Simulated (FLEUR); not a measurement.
# TbSF: which magnetic order is lowest, part 2 of 3

A self-consistent run ends on one state, which hangs on the start. Several orders of TbSF are started in FLEUR and their energies compared.

FLEUR MaX-R8.1; PBE with U = 6 eV on Tb f; all-electron FLAPW, Dirac cores, scalar-relativistic bands.

So far, largest spin moment in the muffin-tin sphere (μB): step 2 (order 1, typed as ferro ++) 6.02.

### 3. Run 2 (antiferro +-)

Another pattern of signs weighs the neighbour shells otherwise.

inp.xml reads:

```
<?xml version="1.0" encoding="UTF-8" standalone="no"?>
<fleurInput fleurInputVersion="0.39">
   <comment>
      TbSF
   </comment>
   <calculationSetup>
      <cutoffs Kmax="3.66" Gmax="11.0" GmaxXC="11.0" numbands="0"/>
      <scfLoop itmax="130" minDistance="0.0001" maxIterBroyd="15" imix="Anderson" alpha="0.05" precondParam="0.0" spinf="2.0" sdNocoIR="T"/>
      <coreElectrons ctail="T" frcor="F" kcrel="0" coretail_lmax="0"/>
      <xcFunctional name="pbe" relativisticCorrections="F"/>
      <magnetism jspins="2"/>
      <soc l_soc="F" theta="0.0" phi="0.0" spav="F"/>
      <expertModes spex="0" secvar="F"/>
      <geometryOptimization l_f="F" forcealpha="1.0" forcemix="BFGS" epsdisp="0.00001" epsforce="0.00001"/>
      <ldaU l_linMix="F" mixParam="0.05" spinf="1.0"/>
   </calculationSetup>
   <cell>
      <bzIntegration valenceElectrons="64.0" mode="hist" fermiSmearingEnergy="0.00293995">
         <kPointListSelection listName="default-1"/>
         <xi:include xmlns:xi="http://www.w3.org/2001/XInclude" href="kpts.xml"> </xi:include>
      </bzIntegration>
      <xi:include xmlns:xi="http://www.w3.org/2001/XInclude" href="sym.xml"> </xi:include>
      <bulkLattice scale="1.0">
         <bravaisMatrix>
            <row-1>    7.2002344799509199     0.0000000000000000     0.0000000000000000</row-1>
            <row-2>    0.0000000000000000     7.2002344799509199     0.0000000000000000</row-2>
            <row-3>    0.0000000000000000     0.0000000000000000    12.9230810756895576</row-3>
         </bravaisMatrix>
      </bulkLattice>
   </cell>
   <atomSpecies>
      <species name="Terbium (T6.002" element="Tb" atomicNumber="65">
         <mtSphere radius="2.8" gridPoints="925" logIncrement="0.014"/>
         <atomicCutoffs lmax="10" lnonsphr="8"/>
         <electronConfig flipSpins="F">
            <coreConfig>(1s1/2) (2s1/2) (2p1/2) (2p3/2) (3s1/2) (3p1/2) (3p3/2) (4s1/2) (3d3/2) (3d5/2) (4p1/2) (4p3/2) (4d3/2) (4d5/2)</coreConfig>
            <valenceConfig>(5s1/2) (5p1/2) (5p3/2) (6s1/2) (4f5/2) (4f7/2)</valenceConfig>
            <stateOccupation state="(4f5/2)" spinUp="3.0" spinDown="0.8571428571429"/>
            <stateOccupation state="(4f7/2)" spinUp="4.0" spinDown="1.1428571428571"/>
         </electronConfig>
         <energyParameters s="6" p="6" d="5" f="4"/>
         <ldaU l="3" U="6.0" J="0.0" l_amf="F"/>
         <lo type="SCLO" l="0" n="5" eDeriv="0"/>
         <lo type="SCLO" l="1" n="5" eDeriv="0"/>
      </species>
      <species name="Terbium (T-6.002" element="Tb" atomicNumber="65">
         <mtSphere radius="2.8" gridPoints="925" logIncrement="0.014"/>
         <atomicCutoffs lmax="10" lnonsphr="8"/>
         <electronConfig flipSpins="F">
            <coreConfig>(1s1/2) (2s1/2) (2p1/2) (2p3/2) (3s1/2) (3p1/2) (3p3/2) (4s1/2) (3d3/2) (3d5/2) (4p1/2) (4p3/2) (4d3/2) (4d5/2)</coreConfig>
            <valenceConfig>(5s1/2) (5p1/2) (5p3/2) (6s1/2) (4f5/2) (4f7/2)</valenceConfig>
            <stateOccupation state="(4f5/2)" spinUp="0.8571428571429" spinDown="3.0"/>
            <stateOccupation state="(4f7/2)" spinUp="1.1428571428571" spinDown="4.0"/>
         </electronConfig>
         <energyParameters s="6" p="6" d="5" f="4"/>
         <ldaU l="3" U="6.0" J="0.0" l_amf="F"/>
         <lo type="SCLO" l="0" n="5" eDeriv="0"/>
         <lo type="SCLO" l="1" n="5" eDeriv="0"/>
      </species>
      <species name="Sulfur (S)" element="S" atomicNumber="16">
         <mtSphere radius="2.41" gridPoints="797" logIncrement="0.015"/>
         <atomicCutoffs lmax="10" lnonsphr="8"/>
         <electronConfig flipSpins="F">
            <coreConfig>(1s1/2) (2s1/2) (2p1/2) (2p3/2)</coreConfig>
            <valenceConfig>(3s1/2) (3p1/2) (3p3/2)</valenceConfig>
            <stateOccupation state="(3p1/2)" spinUp="0.666667" spinDown="0.666667"/>
            <stateOccupation state="(3p3/2)" spinUp="1.333333" spinDown="1.333333"/>
         </electronConfig>
         <energyParameters s="3" p="3" d="3" f="4"/>
      </species>
      <species name="Fluorine (F)" element="F" atomicNumber="9">
         <mtSphere radius="1.64" gridPoints="543" logIncrement="0.02"/>
         <atomicCutoffs lmax="6" lnonsphr="4"/>
         <electronConfig flipSpins="F">
            <coreConfig>(1s1/2)</coreConfig>
            <valenceConfig>(2s1/2) (2p1/2) (2p3/2)</valenceConfig>
            <stateOccupation state="(2p1/2)" spinUp="0.833333" spinDown="0.833333"/>
            <stateOccupation state="(2p3/2)" spinUp="1.666667" spinDown="1.666667"/>
         </electronConfig>
         <energyParameters s="2" p="2" d="3" f="4"/>
      </species>
   </atomSpecies>
   <atomGroups>
      <atomGroup species="Terbium (T6.002">
         <relPos label="                   1">1.000/2.000 .0000000000 .2288700000</relPos>
         <force calculate="T" relaxXYZ="TTT"/>
      </atomGroup>
      <atomGroup species="Terbium (T-6.002">
         <relPos label="                   2">.0000000000 1.000/2.000 -.2288700000</relPos>
         <force calculate="T" relaxXYZ="TTT"/>
      </atomGroup>
      <atomGroup species="Sulfur (S)">
         <relPos label="                   3">1.000/2.000 .0000000000 -.3539000000</relPos>
         <force calculate="T" relaxXYZ="TTT"/>
      </atomGroup>
      <atomGroup species="Sulfur (S)">
         <relPos label="                   4">.0000000000 1.000/2.000 .3539000000</relPos>
         <force calculate="T" relaxXYZ="TTT"/>
      </atomGroup>
      <atomGroup species="Fluorine (F)">
         <relPos label="                   5">.0000000000 .0000000000 .0000000000</relPos>
         <relPos label="                   6">1.000/2.000 1.000/2.000 .0000000000</relPos>
         <force calculate="T" relaxXYZ="TTT"/>
      </atomGroup>
   </atomGroups>
   <output dos="F" band="F" slice="F">
      <bandDOS minEnergy="-.5*Htr" maxEnergy="0.5*Htr" sigma="0.015" storeEVData="T"/>
      <plotting iplot="0" polar="F">
         <plot TwoD="T" vec1="  1.0  0.0  0.0" vec2="  0.0  1.0  0.0" vec3="  0.0  0.0  1.0" zero="  0.0  0.0  0.0" file="plot"/>
      </plotting>
      <moessbauerParams electricFieldGradient="F" isomerShift="F" coreHyperfine="F" valenceHyperfine="F"/>
   </output>
</fleurInput>
```

crystal.txt reads:

```
TbSF
&input film=F cartesian=F /
3.81020000000  0.00000000000  0.00000000000
0.00000000000  3.81020000000  0.00000000000
0.00000000000  0.00000000000  6.83860000000
1.8897261246
1.0 1.0 1.0

6
65 0.50000000000  0.00000000000  0.22887000000 : 6.002
65 0.00000000000  0.50000000000  0.77113000000 : -6.002
16 0.50000000000  0.00000000000  0.64610000000
16 0.00000000000  0.50000000000  0.35390000000
9 0.00000000000  0.00000000000  0.00000000000
9 0.50000000000  0.50000000000  0.00000000000

&kpt div1=6 div2=6 div3=6 gamma=T /
```

On the command line:

```sh
OMP_NUM_THREADS=1 inpgen -f crystal.txt > inpgen.log  # inp.xml is then edited as shown
OMP_NUM_THREADS=1 mpirun -n 4 fleur_MPI > fleur.log
```

The log of the run:

```text
[banner, memory and clock lines left out]
Welcome to FLEUR        (www.flapw.de)
      MaX-Release 8.1          (www.max-centre.eu)

 ========== k-point set info ==========
 Selected k-point list: default-1
 k-point list type: mesh
 6 x 6 x 6
 Number of k points: 40

 ------------Calculation Setup---------------------------
 Number of PE/node        :            4
 Number of OMP-threads    :            1
 k-points in parallel     :            4
 pe's per k-point         :            1
 No of k-point loops      :           10
 Eigenvalue solver        :       lapack
 Number of basis functions:          604
 Approximate size of matrices (H+S) per k-point:         0.011 GB
 Iteration:     1   Distance:      35.54463183 me/bohr^3
 Iteration:     2   Distance:      32.62327358 me/bohr^3
 Iteration:     3   Distance:      31.98210475 me/bohr^3
 Iteration:     4   Distance:      25.74836299 me/bohr^3
 Iteration:     5   Distance:      10.98289840 me/bohr^3
 Iteration:     6   Distance:       3.64463963 me/bohr^3
 Iteration:     7   Distance:       2.81525714 me/bohr^3
 Iteration:     8   Distance:       1.03304696 me/bohr^3
 Iteration:     9   Distance:       0.68820812 me/bohr^3
 Iteration:    10   Distance:       0.33782365 me/bohr^3
 Iteration:    11   Distance:       0.09897600 me/bohr^3
 Iteration:    12   Distance:       0.10059124 me/bohr^3
 Iteration:    13   Distance:       0.04242979 me/bohr^3
 Iteration:    14   Distance:       0.00565513 me/bohr^3
 Iteration:    15   Distance:       0.00353126 me/bohr^3
 Iteration:    16   Distance:       0.00319959 me/bohr^3
 Iteration:    17   Distance:       0.00234796 me/bohr^3
 Iteration:    18   Distance:       0.00069800 me/bohr^3
 Iteration:    19   Distance:       0.00026511 me/bohr^3
 Iteration:    20   Distance:       0.00007758 me/bohr^3

 ********************************************************************
 Run finished successfully
 Stop message:
   all done
 ********************************************************************

--- out.xml (last complete iteration) ---
<iteration numberForCurrentRun="   20" overallNumber="   20">
         [... left out ...]
         <bandgap value="1.3180713441" units="eV"/>
         <sumValenceSingleParticleEnergies value="-10.7893001377" units="Htr"/>
         <FermiEnergy value="0.2767047219" units="Htr"/>
         <valenceDensity>
            <mtCharges spin="1">
               <mtCharge atomType="1" total="11.5035359" s="1.0738771" p="3.0225404" d="0.3802030" f="7.0115451"/>
               <mtCharge atomType="2" total="5.4817588" s="1.0674522" p="3.0060542" d="0.3282753" f="1.0645579"/>
               <mtCharge atomType="3" total="2.6303796" s="0.8291797" p="1.7775964" d="0.0193563" f="0.0031097"/>
               <mtCharge atomType="4" total="2.6144939" s="0.8279369" p="1.7616496" d="0.0203674" f="0.0032883"/>
               <mtCharge atomType="5" total="3.1815041" s="0.8912984" p="2.2872343" d="0.0025545" f="0.0003436"/>
            </mtCharges>
            <mtCharges spin="2">
               <mtCharge atomType="1" total="5.4817588" s="1.0674522" p="3.0060542" d="0.3282753" f="1.0645579"/>
               <mtCharge atomType="2" total="11.5035359" s="1.0738771" p="3.0225404" d="0.3802030" f="7.0115451"/>
               <mtCharge atomType="3" total="2.6144939" s="0.8279369" p="1.7616496" d="0.0203674" f="0.0032883"/>
               <mtCharge atomType="4" total="2.6303796" s="0.8291797" p="1.7775964" d="0.0193563" f="0.0031097"/>
               <mtCharge atomType="5" total="3.1815041" s="0.8912984" p="2.2872343" d="0.0025545" f="0.0003436"/>
            </mtCharges>
            <spinDependentCharge spin="1" total="32.0000000" interstitial="3.4068237" mtSpheres="28.5931763"/>
            <spinDependentCharge spin="2" total="32.0000000" interstitial="3.4068237" mtSpheres="28.5931763"/>
            <totalCharge value="64.0000000000"/>
         </valenceDensity>
         [... left out ...]
         <magneticMomentsInMTSpheres units="muBohr">
            <globalMagMoment atomType="1" vec="0.00000   0.00000   6.02178"/>
            <localMagMoment atomType="1" vec="0.00000   0.00000   6.02178"/>
            <globalMagMoment atomType="2" vec="0.00000   0.00000  -6.02178"/>
            <localMagMoment atomType="2" vec="0.00000   0.00000  -6.02178"/>
            <globalMagMoment atomType="3" vec="0.00000   0.00000   0.01589"/>
            <localMagMoment atomType="3" vec="0.00000   0.00000   0.01589"/>
            <globalMagMoment atomType="4" vec="0.00000   0.00000  -0.01589"/>
            <localMagMoment atomType="4" vec="0.00000   0.00000  -0.01589"/>
            <globalMagMoment atomType="5" vec="0.00000   0.00000   0.00000"/>
            <localMagMoment atomType="5" vec="0.00000   0.00000   0.00000"/>
         </magneticMomentsInMTSpheres>
         [... left out ...]
         <totalEnergy value="   -24436.8302886160" units="Htr">
            <sumOfEigenvalues value="   -14957.1544362001">
               <coreElectrons value="-14946.3651360624"/>
               <valenceElectrons value="-10.7893001377"/>
            </sumOfEigenvalues>
            <densityCoulombPotentialIntegral value="-40827.0483528069"/>
            <densityEffectivePotentialIntegral value="-41593.3784379080"/>
            <chargeDenXCDenIntegral value="-587.1093791446"/>
            <FockExchangeEnergyValence value="0.0000000000"/>
            <FockExchangeEnergyCore value="0.0000000000"/>
         [... left out ...]
            <dftUCorrection value="-1.7685858261"/>
            <tkbTimesEntropy value="0.0000000000"/>
            <freeEnergy value="-24436.8302886160"/>
            <extrapolationTo0K value="-24436.8302886160"/>
         </totalEnergy>
         [... left out ...]
         <ldaUDensityMatrixConvergence>
            <distance spin="1" distance="0.000001"/>
            <distance spin="2" distance="0.000001"/>
         </ldaUDensityMatrixConvergence>
         <densityConvergence units="me/bohr^3">
            <chargeDensity spin="1" distance="0.0000542675"/>
            <chargeDensity spin="2" distance="0.0000542675"/>
            <overallChargeDensity distance="0.0000759020"/>
            <spinDensity distance="0.0000775805"/>
         </densityConvergence>
      </iteration>
```

Run time: 2.1 min. Hardware: 4 MPI ranks of Arm Neoverse V2, shared host; peak memory 0.46 GiB; 8.6 min of CPU time.

Spin moment in the muffin-tin sphere by atom:

| atom | spin moment in the muffin-tin sphere (μB) |
| --- | --- |
| Tb1 | 6.02 |
| Tb2 | -6.02 |
| S3 | 0.02 |
| S4 | -0.02 |
| F5 | 0.00 |
| F6 | 0.00 |

Read from the output:

```yaml
free_energy: -664960.0276 eV
program_s_band_gap_on_this_mesh_in_a_metal_only_a_level_spacing: 1.318 eV
magnetization: 0 μB
final_state: antiferromagnetic
```

It lies 0.170 meV a seeded atom over the first start, and its largest moment is 6.02 μB against 6.02 μB.

### 4. The states side by side

Free energies are divided by the number of seeded atoms.

Orders:

| start | final state | typed order kept | energy over the lowest (meV a seeded atom) | largest sphere moment (μB) | net moment (μB a primitive cell) | mesh matched | CPU time (s) |
| --- | --- | --- | --- | --- | --- | --- | --- |
| ferro ++ | ferromagnetic | yes | 0 | 6.021 | 12 | yes | 272.4 |
| antiferro +- | antiferromagnetic | yes | 0.1703 | 6.022 | 0 | yes | 515.4 |

[end of part 2 of 3]

[Logs and program files are shortened in this print: banners, set-up blocks, solver, clock and traceback lines can be left out without a mark of their own.]

[Logs are printed without paths, hosts, clocks, repeated set-up lines and the standing remarks that a program may print on its own settings, such as how far it seeks lower states.]

[Hosts, paths, dates, database ids (printed as entryN), source tags and the programs' standing remarks are cut or masked in the printed files.]

[Where a cell is said to come from a database of computed structures, the database is the Materials Project.]
